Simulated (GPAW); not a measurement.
# Inequivalent k-points of a 6×6×4 mesh for tetragonal SnO

I have a plane-wave run on SnO in its layered tetragonal phase, with a Γ-centred 6×6×4 mesh, and I want to know how many k-points it really has to solve. The cost of a ground-state run is close to proportional to that number. The count also shows whether the program has recognised the symmetry of the structure it was given, which is the measured one; the starting structure came from the Crystallography Open Database.

## Which k-points are equivalent

A space-group operation with point part $R$ carries a Bloch state at $\mathbf k$ into one at $R\mathbf k$ with the same energy, so $E_n(R\mathbf k)=E_n(\mathbf k)$. The fractional translations in P4/nmm change only phases, so a glide plane counts here as a plain mirror.

I take the crystal as non-magnetic. Time reversal then gives $E_n(-\mathbf k)=E_n(\mathbf k)$, and the group $G$ acting on $\mathbf k$ is the point group with inversion added. SnO already has an inversion centre, so this adds nothing. Points that differ by a reciprocal-lattice vector are the same point.

| quantity | symbol | value | unit | origin |
| --- | --- | --- | --- | --- |
| divisions along reciprocal vector 1 | $n_1$ | 6 | – | setting of the run |
| divisions along reciprocal vector 2 | $n_2$ | 6 | – | setting of the run |
| divisions along reciprocal vector 3 | $n_3$ | 4 | – | setting of the run |
| order of the point group | $∣P∣$ | 16 | – | from the space group |
| order of the group acting on k (point group with k → −k added) | $∣G∣$ | 16 | – | from the space group |
| mesh points with k ≡ −k | $F(I)$ | 8 | – | 2 for each even division and 1 for each odd one, multiplied |

## The rough division

The mesh contains

$$N=n_1n_2n_3=6\times6\times4=144$$

points. If every point had the full number of distinct images, the count would be

$$\frac{N}{|G|}=\frac{144}{16}=9.00.$$

No point can have more than $|G|$ images, so this is a lower bound. Points on axes, on mirror planes and on certain zone faces have fewer, and on a mesh this coarse I expect many of them.

## Counting fixed points

To count exactly, I consider all pairs $(R,\mathbf k)$ with $R\mathbf k=\mathbf k$ modulo a reciprocal-lattice vector. A point with $s$ distinct images is left in place by $|G|/s$ operations. Summed over its $s$ images, that gives $|G|$ pairs for each inequivalent point. Hence Burnside's lemma:

$$N_{irr}=\frac{1}{|G|}\sum_R F(R),$$

where $F(R)$ is the number of mesh points that $R$ leaves in place.

I write $\mathbf k=(i/6,\,j/6,\,l/4)$, with $i,j$ counted modulo 6 and $l$ modulo 4. The condition $i\equiv-i$ has two solutions, 0 and 3; likewise $l\equiv-l$ gives 0 and 2. The fixed points follow by kind:

- The identity fixes all 144 points.
- The mirror $l\to-l$ fixes $6\times6\times2=72$.
- A mirror $i\to-i$ or $j\to-j$ fixes $2\times6\times4=48$.
- A diagonal mirror, such as $i\leftrightarrow j$, fixes $6\times4=24$.
- A twofold rotation about an in-plane cell axis fixes $6\times2\times2=24$; about the tetragonal axis, $2\times2\times4=16$; about an in-plane diagonal, $6\times2=12$.
- A fourfold rotation requires $i\equiv j\equiv-i$, which leaves $2\times4=8$.
- Inversion fixes $2\times2\times2=8$.
- A fourfold rotoinversion fixes $2\times2=4$.

operations of G on this mesh, gathered by kind and by the number of mesh points that each leaves in place (from the rotation matrices in the basis of the cell: F counts the solutions of (Rᵀ − 1)k = integer vector on the mesh):

| kind of operation | number of operations | fixed points F of each | product |
| --- | --- | --- | --- |
| identity | 1 | 144 | 144 |
| mirror | 1 | 72 | 72 |
| mirror | 2 | 48 | 96 |
| mirror | 2 | 24 | 48 |
| twofold rotation | 2 | 24 | 48 |
| twofold rotation | 1 | 16 | 16 |
| twofold rotation | 2 | 12 | 24 |
| fourfold rotation | 2 | 8 | 16 |
| inversion | 1 | 8 | 8 |
| fourfold rotoinversion | 2 | 4 | 8 |

Adding the last column gives $\sum_R F(R)=480$, and so

$$N_{irr}=\frac{480}{16}=30.$$

The saving against the full mesh, and its share of the ideal factor, are

$$\frac{N}{N_{irr}}=\frac{144}{30}=4.80,\qquad \eta=\frac{4.80}{16}=0.30.$$

## Why the division is so poor here

The identity term alone reproduces the rough estimate; everything else in the sum is correction, and the mirrors supply the largest part of it.

The mesh itself shows how extreme the case is. Sign changes and the exchange of $i$ and $j$ bring every point into the wedge $0\le j\le i\le3$, $0\le l\le2$. A general point must lie strictly inside, and only $(i,j,l)=(2,1,1)$ does. Just one of the inequivalent points has all sixteen images.

A mirror fixes one or two planes of the mesh, of order $N^{2/3}$ points. Doubling all three divisions therefore halves the mirrors' correction relative to $N/|G|$. The ideal saving is approached only on dense meshes.

## If the spatial symmetry were lost

With time reversal alone, only the identity and $\mathbf k\to-\mathbf k$ remain:

$$N_{TR}=\frac{N+F(I)}{2}=\frac{144+8}{2}=76.$$

This is the ceiling for a distorted, non-magnetic cell on the same mesh. Magnetic order that also removes the equivalence of $\mathbf k$ and $-\mathbf k$ can raise the count as far as $N$.

Not every distortion costs something. If all the Sn atoms shift together along the tetragonal axis against the O atoms, the inversion centre is lost, but time reversal restores $\mathbf k\to-\mathbf k$ and the count stays where it was. A stretch along that axis leaves the group unchanged too.

| quantity | this estimate | held against | unit | estimate less reference |
| --- | --- | --- | --- | --- |
| irreducible k-points, against the number that the program reduced the mesh to | 30 | 30 (a) | – | 0 |
| rough estimate, against the same number | 9.00 | 30 (a) | – | −21.0 (−70 %) |

(a) Full calculation: GPAW 26.7.0, DFT, LDA, plane waves, PAW.

## What the agreement says about SnO

The mesh has 30 inequivalent points, and the program's own reduction, in a GPAW run with LDA, gives the same number. The rough division falls short by 21, or 70 %, and the fixed points of the operations other than the identity account for all of it.

The reference is a count of symmetry, not an energy, so the agreement doesn't test LDA. It does test the symmetry found in the structure. Had the program missed any of the sixteen operations on $\mathbf k$, the one full set of sixteen images would have split and the count would have exceeded 30.

For SnO this means that the layers, with Sn alternately above and below the O plane, keep the full tetragonal symmetry in $\mathbf k$-space. The count can't show that the crystal has an inversion centre, because time reversal would hide its absence; that knowledge comes from the space group. Nor does it say anything about the bonding or the band gap.

Measured cost of this study's runs, whether or not they are used above (GPAW, LDA, SnO, 4 atoms, cutoff 600 eV), all on 4 MPI ranks of Arm Neoverse V1, shared host:

| run | k-mesh | bands | wall time |
| --- | --- | --- | --- |
| SCF | 6×6×6 | – | 18 s |
| states at fixed density | 6×6×4 | 92 | 57 s |

Each time is that of one step. Some steps read the files of earlier runs, which need not all be listed here.
